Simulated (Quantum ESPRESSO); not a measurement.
**Band extrema and thermoelectric coefficients of RbBr**

Wanted: the gap, valleys, effective masses and constant-relaxation-time transport of RbBr.

Calculated with Quantum ESPRESSO 7.5; DFT LDA, scalar-relativistic, plane waves, PseudoDojo stringent norm-conserving pseudopotentials.

## Step 1: The starting structure

The structure is cubic, space group Pm-3m (No. 221). The conventional cell has a = 4.126 Å, b = 4.126 Å, c = 4.126 Å, α = 90.00°, β = 90.00°, γ = 90.00°. Nearest to Rb lie 8 Br at 3.57 Å. Br has 8 Rb at 3.57 Å nearest. Farther neighbours and most contacts between anions are not listed.

## Step 2: A first look on a coarse mesh

A cheap first run: it tells metal from semiconductor and sets the mesh and the occupations of what follows.

probe.in

```
 &control
    calculation='scf',
    prefix='x',
    outdir='./tmp',
    pseudo_dir='./pseudo',
    tprnfor=.true.,
    tstress=.true.,
    verbosity='high',
 /
 &system
    ibrav=0,
    nat=2,
    ntyp=2,
    ecutwfc=76.0,
    occupations='smearing',
    smearing='gaussian',
    degauss=0.01,
 /
 &electrons
    conv_thr=1.0d-07,
    mixing_beta=0.7,
    electron_maxstep=100,
 /
ATOMIC_SPECIES
 Rb     85.4678  Rb.upf
 Br     79.9040  Br.upf
CELL_PARAMETERS angstrom
     4.126077000    0.000000000    0.000000000
     0.000000000    4.126077000    0.000000000
     0.000000000    0.000000000    4.126077000
ATOMIC_POSITIONS crystal
 Rb     0.000000000   0.000000000   0.000000000
 Br     0.500000000   0.500000000   0.500000000
K_POINTS automatic
 4 4 4 0 0 0
```

Launch:

```sh
$ OMP_NUM_THREADS=1 mpirun -n 4 pw.x -nk 4 -in probe.in > probe.out
```

Log:

```text
Program PWSCF v.7.5

     This program is part of the open-source Quantum ESPRESSO suite
     for quantum simulation of materials; please cite
         "P. Giannozzi et al., J. Phys.:Condens. Matter 21 395502 (2009);
         "P. Giannozzi et al., J. Phys.:Condens. Matter 29 465901 (2017);
         "P. Giannozzi et al., J. Chem. Phys. 152 154105 (2020);
     in publications or presentations arising from this work. More details at

     Message from routine setup:
     using ibrav=0 with symmetry is DISCOURAGED, use correct ibrav instead

     G-vector sticks info
     --------------------
     sticks:   dense  smooth     PW     G-vecs:    dense   smooth      PW
     Sum        1481    1481    429                42499    42499    6667

     Using Slab Decomposition

     bravais-lattice index     =            0
     lattice parameter (alat)  =       7.7972  a.u.
     unit-cell volume          =     474.0330 (a.u.)^3
     number of atoms/cell      =            2
     number of atomic types    =            2
     number of electrons       =        26.00
     number of Kohn-Sham states=           17
     kinetic-energy cutoff     =      76.0000  Ry
     charge density cutoff     =     304.0000  Ry
     scf convergence threshold =      1.0E-07
     mixing beta               =       0.7000
     number of iterations used =            8  plain     mixing
     Exchange-correlation= SLA  PW   NOGX NOGC
                           (   1   4   0   0   0   0   0)

     celldm(1)=   7.797155  celldm(2)=   0.000000  celldm(3)=   0.000000
     celldm(4)=   0.000000  celldm(5)=   0.000000  celldm(6)=   0.000000

     crystal axes: (cart. coord. in units of alat)
               a(1) = (   1.000000   0.000000   0.000000 )
               a(2) = (   0.000000   1.000000   0.000000 )
               a(3) = (   0.000000   0.000000   1.000000 )

     reciprocal axes: (cart. coord. in units 2 pi/alat)
               b(1) = (  1.000000  0.000000  0.000000 )
               b(2) = (  0.000000  1.000000  0.000000 )
               b(3) = (  0.000000  0.000000  1.000000 )

     PseudoPot. # 1 for Rb read from file:
     ./pseudo/Rb.upf
     Pseudo is Norm-conserving + core correction, Zval =  9.0
     Using radial grid of 2226 points,  6 beta functions with:
                l(1) =   0
                l(2) =   0
                l(3) =   1
                l(4) =   1
                l(5) =   2
                l(6) =   2

     PseudoPot. # 2 for Br read from file:
     ./pseudo/Br.upf
     Pseudo is Norm-conserving + core correction, Zval = 17.0
     Using radial grid of 1084 points,  6 beta functions with:
                l(1) =   0
                l(2) =   0
                l(3) =   1
                l(4) =   1
                l(5) =   2
                l(6) =   2

     atomic species   valence    mass     pseudopotential
     Rb                9.00    85.46780     Rb( 1.00)
     Br               17.00    79.90400     Br( 1.00)

     48 Sym. Ops., with inversion, found

                                    s                        frac. trans.

      isym =  1     identity

 cryst.   s( 1) = (     1          0          0      )
                  (     0          1          0      )
                  (     0          0          1      )

 cart.    s( 1) = (  1.0000000  0.0000000  0.0000000 )
                  (  0.0000000  1.0000000  0.0000000 )
                  (  0.0000000  0.0000000  1.0000000 )

      isym =  2     180 deg rotation - cart. axis [0,0,1]

 cryst.   s( 2) = (    -1          0          0      )
                  (     0         -1          0      )
                  (     0          0          1      )

 cart.    s( 2) = ( -1.0000000  0.0000000  0.0000000 )
                  (  0.0000000 -1.0000000  0.0000000 )
                  (  0.0000000  0.0000000  1.0000000 )

      isym =  3     180 deg rotation - cart. axis [0,1,0]

 cryst.   s( 3) = (    -1          0          0      )
                  (     0          1          0      )
                  (     0          0         -1      )

 cart.    s( 3) = ( -1.0000000  0.0000000  0.0000000 )
                  (  0.0000000  1.0000000  0.0000000 )
                  (  0.0000000  0.0000000 -1.0000000 )

      isym =  4     180 deg rotation - cart. axis [1,0,0]

 cryst.   s( 4) = (     1          0          0      )
                  (     0         -1          0      )
                  (     0          0         -1      )

 cart.    s( 4) = (  1.0000000  0.0000000  0.0000000 )
                  (  0.0000000 -1.0000000  0.0000000 )
                  (  0.0000000  0.0000000 -1.0000000 )

      isym =  5     180 deg rotation - cart. axis [1,1,0]

 cryst.   s( 5) = (     0          1          0      )
[...]
cart.    s( 5) = (  0.0000000  1.0000000  0.0000000 )
[...]
isym =  6     180 deg rotation - cart. axis [1,-1,0]

 cryst.   s( 6) = (     0         -1          0      )
[...]
cart.    s( 6) = (  0.0000000 -1.0000000  0.0000000 )
[...]
isym =  7      90 deg rotation - cart. axis [0,0,-1]

 cryst.   s( 7) = (     0         -1          0      )
[...]
cart.    s( 7) = (  0.0000000  1.0000000  0.0000000 )
[...]
isym =  8      90 deg rotation - cart. axis [0,0,1]

 cryst.   s( 8) = (     0          1          0      )
[...]
cart.    s( 8) = (  0.0000000 -1.0000000  0.0000000 )
[...]
isym =  9     180 deg rotation - cart. axis [1,0,1]

 cryst.   s( 9) = (     0          0          1      )
[...]
cart.    s( 9) = (  0.0000000  0.0000000  1.0000000 )
[...]
isym = 10     180 deg rotation - cart. axis [-1,0,1]

 cryst.   s(10) = (     0          0         -1      )
[...]
cart.    s(10) = (  0.0000000  0.0000000 -1.0000000 )
[...]
isym = 11      90 deg rotation - cart. axis [0,1,0]

 cryst.   s(11) = (     0          0         -1      )
[...]
cart.    s(11) = (  0.0000000  0.0000000  1.0000000 )
[...]
isym = 12      90 deg rotation - cart. axis [0,-1,0]

 cryst.   s(12) = (     0          0          1      )
[...]
cart.    s(12) = (  0.0000000  0.0000000 -1.0000000 )
[...]
isym = 13     180 deg rotation - cart. axis [0,1,1]

 cryst.   s(13) = (    -1          0          0      )
[...]
cart.    s(13) = ( -1.0000000  0.0000000  0.0000000 )
[...]
48 MiB allocation reported by mallinfo(arena+hblkhd)
------------------
     ethr =  1.22E-09,  avg # of iterations =  2.6

     End of self-consistent calculation

          k = 0.0000 0.0000 0.0000 (  5377 PWs)   bands (ev):

   -55.1844 -55.1844 -55.1844 -55.1832 -55.1832 -21.5376  -9.1955  -5.5122
    -5.5122  -5.5122   3.3397   3.3397   3.3397   7.1677   8.8134   8.8134
    13.3178

     occupation numbers
     1.0000   1.0000   1.0000   1.0000   1.0000   1.0000   1.0000   1.0000
     1.0000   1.0000   1.0000   1.0000   1.0000   0.0000   0.0000   0.0000
     0.0000

          k = 0.0000 0.0000 0.2500 (  5270 PWs)   bands (ev):

   -55.1844 -55.1844 -55.1844 -55.1832 -55.1832 -21.5270  -9.1914  -5.5921
    -5.4871  -5.4871   2.3812   3.3009   3.3009   8.4966   9.2745  10.0310
    13.0834

     occupation numbers
     1.0000   1.0000   1.0000   1.0000   1.0000   1.0000   1.0000   1.0000
     1.0000   1.0000   1.0000   1.0000   1.0000   0.0000   0.0000   0.0000
     0.0000

          k = 0.0000 0.0000-0.5000 (  5294 PWs)   bands (ev):

   -55.1844 -55.1844 -55.1844 -55.1832 -55.1832 -21.5162  -9.1900  -5.6595
    -5.4616  -5.4616   1.6977   3.2595   3.2595  10.1146  10.2653  10.8326
    11.9874

     occupation numbers
     1.0000   1.0000   1.0000   1.0000   1.0000   1.0000   1.0000   1.0000
     1.0000   1.0000   1.0000   1.0000   1.0000   0.0000   0.0000   0.0000
     0.0000

          k = 0.0000 0.2500 0.2500 (  5287 PWs)   bands (ev):

   -55.1844 -55.1844 -55.1844 -55.1832 -55.1832 -21.5167  -9.1456  -5.6794
    -5.5658  -5.4657   2.3990   2.7965   3.3381   9.0739   9.7143  10.8341
    12.0904

     occupation numbers
     1.0000   1.0000   1.0000   1.0000   1.0000   1.0000   1.0000   1.0000
     1.0000   1.0000   1.0000   1.0000   1.0000   0.0000   0.0000   0.0000
     0.0000

          k = 0.0000 0.2500-0.5000 (  5320 PWs)   bands (ev):

[...]
12.0608

     occupation numbers
[...]
0.0000

          k = 0.0000-0.5000-0.5000 (  5280 PWs)   bands (ev):

[...]
11.2862

     occupation numbers
[...]
0.0000

          k = 0.2500 0.2500 0.2500 (  5286 PWs)   bands (ev):

[...]
11.2356

     occupation numbers
[...]
0.0000

          k = 0.2500 0.2500-0.5000 (  5302 PWs)   bands (ev):

[...]
12.2248

     occupation numbers
[...]
0.0000

          k = 0.2500-0.5000-0.5000 (  5292 PWs)   bands (ev):

   -55.1844 -55.1844 -55.1844 -55.1832 -55.1831 -21.4873  -8.9516  -5.7966
    -5.7966  -5.5927   2.2673   2.2673   2.7154   9.6385  11.0318  11.2590
    11.2590

     occupation numbers
     1.0000   1.0000   1.0000   1.0000   1.0000   1.0000   1.0000   1.0000
     1.0000   1.0000   1.0000   1.0000   1.0000   0.0000   0.0000   0.0000
     0.0000

          k =-0.5000-0.5000-0.5000 (  5400 PWs)   bands (ev):

   -55.1844 -55.1844 -55.1844 -55.1832 -55.1832 -21.4780  -8.8975  -5.7508
    -5.7508  -5.7508   2.1144   2.1144   2.1144  11.4424  11.4424  11.4424
    12.6693

     occupation numbers
     1.0000   1.0000   1.0000   1.0000   1.0000   1.0000   1.0000   1.0000
     1.0000   1.0000   1.0000   1.0000   1.0000   0.0000   0.0000   0.0000
     0.0000

     the Fermi energy is     5.7755 ev

!    total energy              =    -334.36658147 Ry
     estimated scf accuracy    <       0.00000007 Ry
     smearing contrib. (-TS)   =      -0.00000000 Ry
     internal energy E=F+TS    =    -334.36658147 Ry

     The total energy is F=E-TS. E is the sum of the following terms:
     one-electron contribution =    -201.58761478 Ry
     hartree contribution      =     100.88271753 Ry
     xc contribution           =     -67.55078976 Ry
     ewald contribution        =    -166.11089446 Ry

     convergence has been achieved in   6 iterations

     Forces acting on atoms (cartesian axes, Ry/au):

     atom    1 type  1   force =     0.00000000    0.00000000    0.00000000
     atom    2 type  2   force =     0.00000000    0.00000000    0.00000000
     The non-local contrib.  to forces
     atom    1 type  1   force =     0.00000000    0.00000000    0.00000000
     atom    2 type  2   force =     0.00000000    0.00000000    0.00000000
     The ionic contribution  to forces
     atom    1 type  1   force =    -0.00000000   -0.00000000   -0.00000000
     atom    2 type  2   force =     0.00000000    0.00000000    0.00000000
     The local contribution  to forces
     atom    1 type  1   force =    -0.00000000   -0.00000000   -0.00000000
     atom    2 type  2   force =     0.00000000    0.00000000    0.00000000
     The core correction contribution to forces
     atom    1 type  1   force =     0.00000000   -0.00000000   -0.00000000
     atom    2 type  2   force =     0.00000000    0.00000000    0.00000000
     The Hubbard contrib.    to forces
     atom    1 type  1   force =     0.00000000    0.00000000    0.00000000
     atom    2 type  2   force =     0.00000000    0.00000000    0.00000000
     The SCF correction term to forces
     atom    1 type  1   force =     0.00000000   -0.00000000   -0.00000000
     atom    2 type  2   force =    -0.00000000   -0.00000000   -0.00000000

     Total force =     0.000000     Total SCF correction =     0.000000

     Computing stress (Cartesian axis) and pressure

          total   stress  (Ry/bohr**3)                   (kbar)     P=      -20.09
  -0.00013658   0.00000000   0.00000000          -20.09        0.00        0.00
   0.00000000  -0.00013658   0.00000000            0.00      -20.09        0.00
   0.00000000   0.00000000  -0.00013658            0.00        0.00      -20.09

     kinetic stress (kbar)  35785.24      0.00      0.00
                                0.00  35785.24      0.00
                                0.00      0.00  35785.24

     local   stress (kbar)  -3850.03      0.00     -0.00
                                0.00  -3850.03     -0.00
                               -0.00     -0.00  -3850.03

     nonloc. stress (kbar) -20354.12      0.00      0.00
                                0.00 -20354.12      0.00
                                0.00      0.00 -20354.12

     hartree stress (kbar)  10435.53      0.00      0.00
                                0.00  10435.53      0.00
                                0.00      0.00  10435.53

     exc-cor stress (kbar)   6526.26      0.00      0.00
                                0.00   6526.26      0.00
                                0.00      0.00   6526.26

     corecor stress (kbar) -11380.10     -0.00      0.00
                               -0.00 -11380.10     -0.00
                                0.00     -0.00 -11380.10

     ewald   stress (kbar) -17182.88     -0.00      0.00
                               -0.00 -17182.88     -0.00
                                0.00     -0.00 -17182.88

     hubbard stress (kbar)      0.00      0.00      0.00
                                0.00      0.00      0.00
                                0.00      0.00      0.00

     DFT-D   stress (kbar)      0.00      0.00      0.00
[...]
XDM     stress (kbar)      0.00      0.00      0.00
[...]
dft-nl  stress (kbar)      0.00      0.00      0.00
                                0.00      0.00      0.00
                                0.00      0.00      0.00

     TS-vdW  stress (kbar)      0.00      0.00      0.00
                                0.00      0.00      0.00
                                0.00      0.00      0.00

     MDB     stress (kbar)      0.00      0.00      0.00
                                0.00      0.00      0.00
                                0.00      0.00      0.00

     3D-RISM stress (kbar)      0.00      0.00      0.00
                                0.00      0.00      0.00
                                0.00      0.00      0.00

     Writing all to output data dir ./tmp/x.save/ :
     XML data file, charge density, pseudopotentials, collected wavefunctions

   JOB DONE.
```

Elapsed: 4.1 s, on 4 MPI ranks of Arm Neoverse V1, shared host; peak memory 0.08 GiB; 16 s of CPU time.

A gap read on the k-mesh alone can miss the band edges.

This step gave:

- free energy: -4549.2891 eV
- energy per atom: -2274.6445 eV
- volume per atom: 35.12 Å³
- pressure: -2.009 GPa
- gap on the ground-state mesh: 3.670 eV

The cell starts stretched (-2.0 GPa), and the mesh shows a gap of 3.67 eV.

[end of part 1 of 5]

[Launcher and loader lines and one remark on files are left out of these logs.]

[Logs are printed without paths, hosts, clocks, repeated set-up lines and the standing remarks that a program may print on its own settings, such as how far it seeks lower states.]

[Hosts, paths, dates, database ids (printed as entryN), source tags and the programs' standing remarks are cut or masked in the printed files.]
